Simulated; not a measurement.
# Charge state +1 of O_i (4-fold void) in SnO2 (P4_2/mnm)

One charge state (+1) of a self-interstitial in SnO2 (P4_2/mnm), run in a cell of 72 host atoms with 1 O put in.

Main program and level: unnamed code; plane-wave PAW DFT, r2SCAN; relaxation and single points of a defect supercell at fixed charge in a uniform background.

## Step 1: The structure

The cell holds 73 atoms: 24 Sn and 49 O. Its edges and angles: a = 9.516 Å, b = 9.516 Å, c = 9.602 Å, α = 90.0°, β = 90.0°, γ = 90.0°. It derives from SnO2 (space group P4_2/mnm). Nearest the centre at fractional (0.000, 0.250, 0.750): O73 at 0.00 Å, O17 at 1.90 Å, O15 at 1.90 Å, O54 at 1.90 Å, O52 at 1.90 Å, Sn32 at 2.51 Å, Sn14 at 2.51 Å, Sn49 at 2.51 Å. The cell carries charge +1.

The host's dielectric constants go in as inputs: (4.60, 4.60, 4.91) for the electrons alone, (13.48, 13.48, 10.42) with the ions, from a response run on this crystal (DFPT, PBEsol) at that run's own cell.

The cell's shortest repeat is 9.5 Å.

Spin is on, and the cell's moment is fixed at 1 μB.

## Step 2: Relaxing the atoms, r2SCAN

Each atom starts 0.05 Å or so off its site in a random direction: a symmetric start keeps its symmetry, and would miss off-centre moves and Jahn–Teller distortions. Forces are taken at one point at (¼, ¼, ¼). The cell holds 1 electron fewer than the neutral one, with a uniform background that keeps it neutral on the whole. The electron count is odd, so at least one spin is unpaired; this run locks the moment at 1 μB.

Contents of qp1_M1.relax/input.yaml:

```yaml
crystal:
  lattice:
    - [9.51550307, 0.0, 0.0]
    - [0.0, 9.51550307, 0.0]
    - [0.0, 0.0, 9.60204439]
  atoms:
    - { symbol: Sn, position: [0.25, 0.25, 0.16666667] }
    - { symbol: Sn, position: [0.0, 0.0, 0.0] }
    - { symbol: O, position: [0.09702862, 0.40297138, 0.16666667] }
    - { symbol: O, position: [0.40297138, 0.09702862, 0.16666667] }
    - { symbol: O, position: [0.15297138, 0.15297138, 0.0] }
    - { symbol: O, position: [0.34702862, 0.34702862, 0.0] }
    - { symbol: Sn, position: [0.25, 0.25, 0.5] }
    - { symbol: Sn, position: [0.0, 0.0, 0.33333333] }
    - { symbol: O, position: [0.09702862, 0.40297138, 0.5] }
    - { symbol: O, position: [0.40297138, 0.09702862, 0.5] }
    - { symbol: O, position: [0.15297138, 0.15297138, 0.33333333] }
    - { symbol: O, position: [0.34702862, 0.34702862, 0.33333333] }
    - { symbol: Sn, position: [0.25, 0.25, 0.83333333] }
    - { symbol: Sn, position: [0.0, 0.0, 0.66666667] }
    - { symbol: O, position: [0.09702862, 0.40297138, 0.83333333] }
    - { symbol: O, position: [0.40297138, 0.09702862, 0.83333333] }
    - { symbol: O, position: [0.15297138, 0.15297138, 0.66666667] }
    - { symbol: O, position: [0.34702862, 0.34702862, 0.66666667] }
    - { symbol: Sn, position: [0.25, 0.75, 0.16666667] }
    - { symbol: Sn, position: [0.0, 0.5, 0.0] }
    - { symbol: O, position: [0.09702862, 0.90297138, 0.16666667] }
    - { symbol: O, position: [0.40297138, 0.59702862, 0.16666667] }
    - { symbol: O, position: [0.15297138, 0.65297138, 0.0] }
    - { symbol: O, position: [0.34702862, 0.84702862, 0.0] }
    - { symbol: Sn, position: [0.25, 0.75, 0.5] }
    - { symbol: Sn, position: [0.0, 0.5, 0.33333333] }
    - { symbol: O, position: [0.09702862, 0.90297138, 0.5] }
    - { symbol: O, position: [0.40297138, 0.59702862, 0.5] }
    - { symbol: O, position: [0.15297138, 0.65297138, 0.33333333] }
    - { symbol: O, position: [0.34702862, 0.84702862, 0.33333333] }
    - { symbol: Sn, position: [0.25, 0.75, 0.83333333] }
    - { symbol: Sn, position: [0.0, 0.5, 0.66666667] }
    - { symbol: O, position: [0.09702862, 0.90297138, 0.83333333] }
    - { symbol: O, position: [0.40297138, 0.59702862, 0.83333333] }
    - { symbol: O, position: [0.15297138, 0.65297138, 0.66666667] }
    - { symbol: O, position: [0.34702862, 0.84702862, 0.66666667] }
    - { symbol: Sn, position: [0.75, 0.25, 0.16666667] }
    - { symbol: Sn, position: [0.5, 0.0, 0.0] }
    - { symbol: O, position: [0.59702862, 0.40297138, 0.16666667] }
    - { symbol: O, position: [0.90297138, 0.09702862, 0.16666667] }
    - { symbol: O, position: [0.65297138, 0.15297138, 0.0] }
    - { symbol: O, position: [0.84702862, 0.34702862, 0.0] }
    - { symbol: Sn, position: [0.75, 0.25, 0.5] }
    - { symbol: Sn, position: [0.5, 0.0, 0.33333333] }
    - { symbol: O, position: [0.59702862, 0.40297138, 0.5] }
    - { symbol: O, position: [0.90297138, 0.09702862, 0.5] }
    - { symbol: O, position: [0.65297138, 0.15297138, 0.33333333] }
    - { symbol: O, position: [0.84702862, 0.34702862, 0.33333333] }
    - { symbol: Sn, position: [0.75, 0.25, 0.83333333] }
    - { symbol: Sn, position: [0.5, 0.0, 0.66666667] }
    - { symbol: O, position: [0.59702862, 0.40297138, 0.83333333] }
    - { symbol: O, position: [0.90297138, 0.09702862, 0.83333333] }
    - { symbol: O, position: [0.65297138, 0.15297138, 0.66666667] }
    - { symbol: O, position: [0.84702862, 0.34702862, 0.66666667] }
    - { symbol: Sn, position: [0.75, 0.75, 0.16666667] }
    - { symbol: Sn, position: [0.5, 0.5, 0.0] }
    - { symbol: O, position: [0.59702862, 0.90297138, 0.16666667] }
    - { symbol: O, position: [0.90297138, 0.59702862, 0.16666667] }
    - { symbol: O, position: [0.65297138, 0.65297138, 0.0] }
    - { symbol: O, position: [0.84702862, 0.84702862, 0.0] }
    - { symbol: Sn, position: [0.75, 0.75, 0.5] }
    - { symbol: Sn, position: [0.5, 0.5, 0.33333333] }
    - { symbol: O, position: [0.59702862, 0.90297138, 0.5] }
    - { symbol: O, position: [0.90297138, 0.59702862, 0.5] }
    - { symbol: O, position: [0.65297138, 0.65297138, 0.33333333] }
    - { symbol: O, position: [0.84702862, 0.84702862, 0.33333333] }
    - { symbol: Sn, position: [0.75, 0.75, 0.83333333] }
    - { symbol: Sn, position: [0.5, 0.5, 0.66666667] }
    - { symbol: O, position: [0.59702862, 0.90297138, 0.83333333] }
    - { symbol: O, position: [0.90297138, 0.59702862, 0.83333333] }
    - { symbol: O, position: [0.65297138, 0.65297138, 0.66666667] }
    - { symbol: O, position: [0.84702862, 0.84702862, 0.66666667] }
    - { symbol: O, position: [0.0, 0.25, 0.75] }
  host:
    repeats: [2, 2, 3]
    atoms:
      - { symbol: Sn, position: [0.5, 0.5, 0.5] }
      - { symbol: Sn, position: [0.0, 0.0, 0.0] }
      - { symbol: O, position: [0.19405723, 0.80594277, 0.5] }
      - { symbol: O, position: [0.80594277, 0.19405723, 0.5] }
      - { symbol: O, position: [0.30594277, 0.30594277, 0.0] }
      - { symbol: O, position: [0.69405723, 0.69405723, 0.0] }
total_charge: 1
basis:
  ecutwfc: 500
  xc_grid: 2
hamiltonian:
  xc: r2scan
  pseudopotentials: { kind: paw, paw: { folder: soft_1 } }
kpoints:
  mp_grid: { grid: [1, 1, 1], shift: [0.25, 0.25, 0.25] }
magnetization:
  spin_polarized: true
  initial_magnetization: 1
  spin_locking: { lock_magnetization: hard }
scf:
  occupations: { method: fixed }
  max_iter: 80
output:
  forces: true
  charged_corrections:
    epsilon: [4.6, 4.6, 4.91]
    static_epsilon: [13.48, 13.48, 10.42]
    defect_position: [0.0, 0.25, 0.75]
relax:
  f_tol: 0.02
  max_steps: 80
  random_displacement: { amplitude: 0.05, seed: 4458 }
checkpoint:
  write: "../qp1_M1.relax.run"
  compress: false
  write_wavefunctions: true
  write_every: 100000
```

The run is started by

```bash
> dft run input.yaml --threads 4 --pin off --max-ram 15073MiB --backend cpu --events-out ev --progress --plain --runs-dir out
```

Numbers of over 12 decimals in the logs are rounded to 6 here.

The program printed:

```text
[... repeated set-up lines and file paths are left out, and long positions are rounded to six places ...]
Warning: This run holds its total moment fixed (magnetization.spin_locking.lock_magnetization: hard) and mixes its density by anderson or broyden (scf.mixing.algorithm, typed or taken by auto). [...]
Engine: dft, aarch64-unknown-linux-gnu
Pseudopotentials: kind: paw
Pseudopotential: Sn, paw, valence charge 14, recommended cutoff 500 eV (meta_gga), soft_1/Sn.paw
Pseudopotential: O, paw, valence charge 6, recommended cutoff 500 eV (meta_gga), soft_1/O.paw
Functional definition: r2SCAN
  parameter k0 = 0.174
  parameter k1 = 0.065
  parameter a1 = 4.9479
  exchange = r2scan_x(k0 = k0, k1 = k1, a1 = a1)
  correlation = r2scan_c
Crystal: 73 atoms, lattice volume = 869.415 Å³
Basis set: ecut = 500 eV, 22119 PW (Γ), exchange–correlation on 144×144×144 points (8 copies of the dense FFT grid, shifted against one another)
Bands: 388, of which v1, the nominal top of the filled ones, is band 315 counted from 1 (314 counted from 0)
Symmetry: 1 space group operations
k-points: 1
Non-local potential: Sn, projectors of the file, l = 0: 2, l = 1: 2, l = 2: 2, l = 3: 1
Non-local potential: O, projectors of the file, l = 0: 2, l = 1: 2, l = 2: 1
PAW form: soft (Blöchl's): semilocal exchange-correlation on the pseudo side does not see the compensation charge
PAW frozen core: Sn, regenerated for the run's functional (the file was generated under x = pbe(κ = 0.804, μ = 0.219515), c = pbe(β = 0.066725))
PAW frozen core: O, regenerated for the run's functional (the file was generated under x = pbe(κ = 0.804, μ = 0.219515), c = pbe(β = 0.066725))
PAW one-centre angular grid: Sn, 590 points (default); XC on 160 Gauss nodes
PAW one-centre angular grid: O, 302 points (default); XC on 160 Gauss nodes
Initial density: superposition of atomic densities (chi_scale 0.1, normalization cell, long waves kept (reshape's long-wave potential 0.27 eV rms))
Starting moments: Σ|m| = 1 μB on 73 of 73 sites
Initial wavefunctions: pseudopotential atomic-orbital guess
Functional: x = r2scan, c = r2scan; τ floored in thin density (d = 2e-4 eV/Å³)
SCF iter   1: F=—  HF=-172807.725192 eV  |F-HF|=—  |Δ(HF+E_count)|=         —  Δρ=5.51e-2 (↑4.79e-2 ↓5.51e-2)  dr2=1.11e2  dr2_τ=1.97e0  dr2_m=7.18e-1  M=1.000 μB ∫|m|=1.078 μB  β_m=1.20  ethr=3.10e-3  ⟨swp⟩=4.0  Hψ=2478  notcnv=0  defer=140
preconditioner: auto → Resta (q_TF=auto, 2.585 Å⁻¹)  ε∞=3.2  [insulator: Δε(μ)=0.551 eV  Ē_g=21.085 eV  n_scr=250 (ndim 8)  ℏωp=31.6 eV  f_vac=0.000  ε∞_Penn≈3.2]
spin=Collinear: Resta preconditioning applied to the charge; magnetization (m = ρ↑ − ρ↓) channel mixes plain (no charge-response kernel on spin).
SCF iter   2: F=—  HF=-172797.830060 eV  |F-HF|=—  |Δ(HF+E_count)|=    9.90e0  Δρ=3.42e-2 (↑3.12e-2 ↓3.42e-2)  dr2=2.49e1  dr2_τ=6.29e-1  dr2_m=6.27e-1  M=1.000 μB ∫|m|=1.144 μB  β_m=1.20  ethr=3.10e-3  ⟨swp⟩=4.0  Hψ=1483  notcnv=0  defer=141  κ⁻¹=1.0e0(r=1)
SCF iter   3: F=—  HF=-172797.635428 eV  |F-HF|=—  |Δ(HF+E_count)|=   1.95e-1  Δρ=2.19e-2 (↑2.19e-2 ↓2.16e-2)  dr2=1.03e1  dr2_τ=9.30e-2  dr2_m=4.99e-2  M=1.000 μB ∫|m|=1.244 μB  β_m=1.20  ethr=3.10e-3  ⟨swp⟩=3.0  Hψ=1308  notcnv=0  defer=143  κ⁻¹=4.6e-2(r=2)
SCF iter   4: F=—  HF=-172797.925382 eV  |F-HF|=—  |Δ(HF+E_count)|=   2.90e-1  Δρ=1.11e-2 (↑1.11e-2 ↓1.07e-2)  dr2=2.21e0  dr2_τ=3.66e-2  dr2_m=4.00e-2  M=1.000 μB ∫|m|=1.458 μB  β_m=1.20  ethr=1.64e-3  ⟨swp⟩=3.0  Hψ=1308  notcnv=0  defer=143  κ⁻¹=9.5e-3(r=3)
SCF iter   5: F=—  HF=-172798.261691 eV  |F-HF|=—  |Δ(HF+E_count)|=   3.36e-1  Δρ=5.52e-3 (↑5.15e-3 ↓5.52e-3)  dr2=4.19e-1  dr2_τ=1.11e-2  dr2_m=1.63e-2  M=1.000 μB ∫|m|=1.688 μB  β_m=1.20  ethr=3.51e-4  ⟨swp⟩=2.5  Hψ=1274  notcnv=0  defer=143  κ⁻¹=2.6e-3(r=4)
SCF iter   6: F=—  HF=-172798.378975 eV  |F-HF|=—  |Δ(HF+E_count)|=   1.17e-1  Δρ=2.94e-3 (↑2.93e-3 ↓2.94e-3)  dr2=1.18e-1  dr2_τ=2.96e-3  dr2_m=1.75e-3  M=1.000 μB ∫|m|=1.856 μB  β_m=1.20  ethr=6.66e-5  ⟨swp⟩=3.0  Hψ=1476  notcnv=0  defer=143  κ⁻¹=4.7e-4(r=5)
SCF iter   7: F=—  HF=-172798.451157 eV  |F-HF|=—  |Δ(HF+E_count)|=   7.22e-2  Δρ=1.69e-3 (↑1.69e-3 ↓1.49e-3)  dr2=3.01e-2  dr2_τ=7.88e-4  dr2_m=1.05e-3  M=1.000 μB ∫|m|=1.934 μB  β_m=1.20  ethr=1.87e-5  ⟨swp⟩=3.0  Hψ=1276  notcnv=0  defer=143  κ⁻¹=9.5e-5(r=6)
SCF iter   8: F=—  HF=-172798.479115 eV  |F-HF|=—  |Δ(HF+E_count)|=   2.80e-2  Δρ=8.88e-4 (↑8.88e-4 ↓8.23e-4)  dr2=8.29e-3  dr2_τ=1.63e-4  dr2_m=7.74e-4  M=1.000 μB ∫|m|=1.974 μB  β_m=1.20  ethr=4.79e-6  ⟨swp⟩=3.0  Hψ=1276  notcnv=0  defer=143  κ⁻¹=3.6e-5(r=7)
SCF iter   9: F=—  HF=-172798.491444 eV  |F-HF|=—  |Δ(HF+E_count)|=   1.23e-2  Δρ=5.33e-4 (↑5.33e-4 ↓4.55e-4)  dr2=2.47e-3  dr2_τ=5.45e-5  dr2_m=7.57e-4  M=1.000 μB ∫|m|=2.026 μB  β_m=1.20  ethr=1.32e-6  ⟨swp⟩=3.0  Hψ=1277  notcnv=0  defer=143  κ⁻¹=7.3e-6(r=8)
SCF iter  10: F=—  HF=-172798.496332 eV  |F-HF|=—  |Δ(HF+E_count)|=   4.89e-3  Δρ=4.85e-4 (↑4.85e-4 ↓3.64e-4)  dr2=1.75e-3  dr2_τ=3.99e-5  dr2_m=6.83e-4  M=1.000 μB ∫|m|=2.057 μB  β_m=1.20  ethr=3.93e-7  ⟨swp⟩=2.5  Hψ=1342  notcnv=0  defer=143  κ⁻¹=1.4e-5(r=8)
[...]
relax step  15: F+E_penalty+E_count = -172803.32700916 eV  Δ(F+E_penalty+E_count) = -5.749e-4 eV  max|allowed force component| = 1.335e-2 eV/Å  Δτ_max = 0.0151 Å  (9 SCF iters, accepted)
NSCF: frozen V_eff on 1 k-points
the band table was solved once a step of the walk had ended and its energy, with any forces and stress, was formed, with the checks that follow a solve (3293 applications of the Hamiltonian). They found nothing against the state; [...]
iter 1 solved again at ethr=7.60e-12 eV; its pass at ethr=3.10e-3 eV (dr2=4.78e-8 eV) is discarded
SCF iter   1: F=—  HF=-172803.327009 eV  |F-HF|=—  |Δ(HF+E_count)|=         —  Δρ=1.73e-6 (↑1.69e-6 ↓1.73e-6)  dr2=4.78e-8  dr2_τ=7.46e-10  dr2_m=1.33e-10  M=1.000 μB ∫|m|=1.146 μB  β_m=1.20  ethr=7.60e-12  ⟨swp⟩=1.0  Hψ=2160  notcnv=0
SCF iter   2: F=-172803.327009 eV  HF=-172803.327009 eV  |F-HF|=1.20e-8  |Δ(HF+E_count)|=   1.36e-8  Δρ=1.28e-6 (↑1.26e-6 ↓1.28e-6)  dr2=2.81e-8  dr2_τ=3.82e-10  dr2_m=2.08e-11  M=1.000 μB ∫|m|=1.146 μB  ethr=7.60e-12  ⟨swp⟩=2.0  Hψ=1413  notcnv=0
SCF 16 converged in 2 iterations: F = -172803.327009 eV  dr2 = 2.81e-8
NSCF: frozen V_eff on 1 k-points
the band table was solved once a step of the walk had ended and its energy, with any forces and stress, was formed, with the checks that follow a solve (2447 applications of the Hamiltonian). They found nothing against the state; [...]
SCF converged after 2 iterations
Stability not checked: this state was not tested for a lower state beside it, because the mixer in use, unlike msr1, does not test its closes by its own steps (another_mixer; see scf.mixing.algorithm and scf.lower_state_search)
Magnetization: 1.0000 μB (315.0000 up, 314.0000 down)
Absolute magnetization: 1.1474 μB (∫|ρ↑−ρ↓|, with the PAW one-centre terms)
Spin contamination: 0.0046 ħ² per cell (⟨S²⟩ above its minimum at these occupations)
Per-site moments (μB) at R_I (Å): [(-0.000315235, 0.848465), (-0.000259786, 0.846973), (0.0014242, 0.850088), [... 70 left out ...]
Free energy (F): -172803.327009 eV
Harris-Foulkes:  -172803.327009 eV  (|F-HF|=1.20e-8)
Internal energy: -172803.327009 eV  (E = F + TS)
E sigma→0 (E₀):  -172803.327009 eV
Fermi energy:    8.924127 (↑ 8.865942, ↓ 8.924127) eV
--- Per-component energies (eV) ---
  E_band       = -1889.590554
  E_kinetic    = 12415.832439
  E_local      = -38283.519783  (includes V_loc(G=0)·N_el)
  E_nonlocal   = 6026.078252
  E_hartree    = 17452.233460
  E_xc         = -6216.201665
  E_vxc        = -6999.077021  (∫ρ·V_xc dr)
  E_paw        = -113685.248856  (= ΣΔE_a)
  E_vpaw       = -10392.247583  (= ΣTr[D̂ρ^β])
  E_aug_tail   = 0.015286  (compensation charges beyond the density's cutoff)
  E_vtau       = 438.861046  (kinetic-family band-sum trace: ∫τ·v_τ [+ j·A + Jᵃ·Aᵃ] dr)
  E_ewald      = -50528.598736
  E_core_change = 16.082594  (= ΣΔE_core)
  E_smearing   = -0.000000  (= −TS)
  E_closure    = 0.000000  (closes the sum)
  E_deformation_potential = 17.771851  (in the stress; not in F)
  Σ components = -172803.327009   (vs F -172803.327009, Δ=0.00e0)
--- Forces (eV/Å), atoms counted from 1 ---
  atom   1  Sn    -0.00103345    -0.00031285    -0.00196566
  atom   2  Sn     0.00484000     0.00234369     0.00074140
  [... 10 atoms left out ...]
  atom  13  Sn     0.00550354    -0.00260613     0.01040306
  atom  14  Sn    -0.00380269    -0.00290413    -0.00071178
  atom  15  O     -0.00570901    -0.00875671     0.00048845
  [... 1 atom left out ...]
  atom  17  O     -0.00082786     0.00075719     0.00066076
  [... 14 atoms left out ...]
  atom  32  Sn     0.00616220    -0.00727094     0.00729861
  [... 9 atoms left out ...]
  atom  42  O      0.00148901     0.00103172     0.00047904
  [... 6 atoms left out ...]
  atom  49  Sn     0.00229762    -0.00095452     0.00070981
  [... 2 atoms left out ...]
  atom  52  O     -0.00134008     0.00028335    -0.00158722
  [... 1 atom left out ...]
  atom  54  O     -0.00276300    -0.00144554     0.00338062
  [... 18 atoms left out ...]
  atom  73  O     -0.00066329     0.01253438     0.00588090
  max |Σ_I F_I| component: 4.75e-4 eV/Å
--- Charged-cell corrections in eV (Makov–Payne, q = +1.000 e, ε = [13.480, 13.480, 10.420]) ---
  F (periodic)     = -172803.327009  (uncorrected; the corrections below are reported, never added to it)
  E_corr1          = +0.171879  (monopole, q²α_M/2ε̄L, of the cell on which ε is isotropic)
  F Makov-Payne    = -172803.155130  (F + E_corr1; no measured alignment; for a localised charge, not one spread in a band: unchecked)
  no potential alignment in this run, which stands beside a crystal: run the host's input off dft write-host-input, and read the two finished runs by dft place-levels (neither reads a slab, a wire or a sheet, whose cell leaves a vacuum)
--- Band table (eV) ---
  k-point 0 ↑: bands = ["-16.0307", "-12.7542", "-12.7369", "-12.6407", [... 380 left out ...] "20.9768", "20.9991", "21.0663", "21.1127"]
  k-point 0 ↓: bands = ["-15.4985", "-12.7503", "-12.7324", "-12.6308", [... 380 left out ...] "20.9812", "21.0047", "21.0717", "21.1159"]
--- Relaxed structure (15 steps of the walk, 14 accepted, 0 SCFs on fresh bases) ---
  F+E_penalty+E_count = -172803.32700916 eV   max|allowed force component| = 1.335e-2 eV/Å
  atoms:
    - { symbol: Sn, position: [0.248141, 0.249574, 0.165241] }
    - { symbol: Sn, position: [-0.001720, -0.004524, -0.000427] }
    [... 10 atoms left out ...]
    - { symbol: Sn, position: [0.267291, 0.228425, 0.832531] }
    - { symbol: Sn, position: [-0.001951, -0.004721, 0.664816] }
    - { symbol: O, position: [0.110723, 0.437288, 0.831409] }
    [... 1 atom left out ...]
    - { symbol: O, position: [0.161915, 0.138968, 0.662557] }
    [... 14 atoms left out ...]
    - { symbol: Sn, position: [-0.013416, 0.516307, 0.656954] }
    [... 9 atoms left out ...]
    - { symbol: O, position: [0.846392, 0.352370, -0.001696] }
    [... 6 atoms left out ...]
    - { symbol: Sn, position: [0.750726, 0.249732, 0.832013] }
    [... 2 atoms left out ...]
    - { symbol: O, position: [0.899274, 0.090998, 0.832156] }
    [... 1 atom left out ...]
    - { symbol: O, position: [0.845569, 0.352810, 0.665485] }
    [... 18 atoms left out ...]
    - { symbol: O, position: [0.059607, 0.300937, 0.830525] }
```

Run time: 18 min. Hardware: 4 threads of Arm Neoverse V2, shared host; peak memory 4.9 GiB; 73 min of CPU time.

Step by step:

```csv
step,energy less that of the first step (eV),largest force component (eV/Å)
1,0.0000,3.1293
2,-3.0111,1.2474
3,-3.5937,1.3952
4,-3.9872,0.7745
5,-4.1076,0.6732
6,-4.1993,0.6677
7,-4.3611,1.0094
8,-4.5587,0.7329
9,-4.7289,0.5835
10,-4.7620,0.4777
11,-4.7837,0.1111
12,-4.7792,0.2189
13,-4.7863,0.0494
14,-4.7871,0.0399
15,-4.7877,0.0133
```

Relaxation step 12 was tried and not accepted.

The atoms that moved most (Å, from the sites as typed, ahead of the random displacement, the mean shift of all atoms taken out):

```csv
atom,dx,dy,dz,length
O73,0.567,0.481,0.774,1.073
O15,0.130,0.323,-0.018,0.349
Sn13,0.164,-0.209,-0.007,0.266
Sn32,-0.128,0.152,-0.093,0.219
Sn20,-0.124,0.150,0.070,0.207
O17,0.085,-0.137,-0.039,0.166
O5,0.088,-0.138,0.021,0.165
O16,0.110,-0.099,-0.010,0.149
```

The largest force component ends at 0.0133 eV/Å, within the tolerance of 0.02 eV/Å. The energy fell by 4.79 eV, counted from the randomly displaced start.

Neighbours of O73 at the end:

```csv
atom,distance (Å)
O15,1.386
Sn13,2.093
O17,2.434
O5,2.460
O52,2.514
O54,2.627
O42,2.637
Sn32,2.731
Sn20,2.748
```

Among the atoms that came to bonding distance: O15–O73 1.39 Å (from 1.90).

(Part 1 of 2 ends here.)

[Logs are printed without paths, hosts, clocks, repeated set-up lines and the standing remarks that a program may print on its own settings, such as how far it seeks lower states.]

[Hosts, paths, dates, database ids (printed as entryN), source tags and the programs' standing remarks are cut or masked in the printed files.]

[A defect's name tells the site on which it was built; relaxed atoms can leave that site.]

[For some hosts the program warned that the k-mesh of the response run may be too coarse for force constants and the static dielectric constant; such warnings are not shown here.]
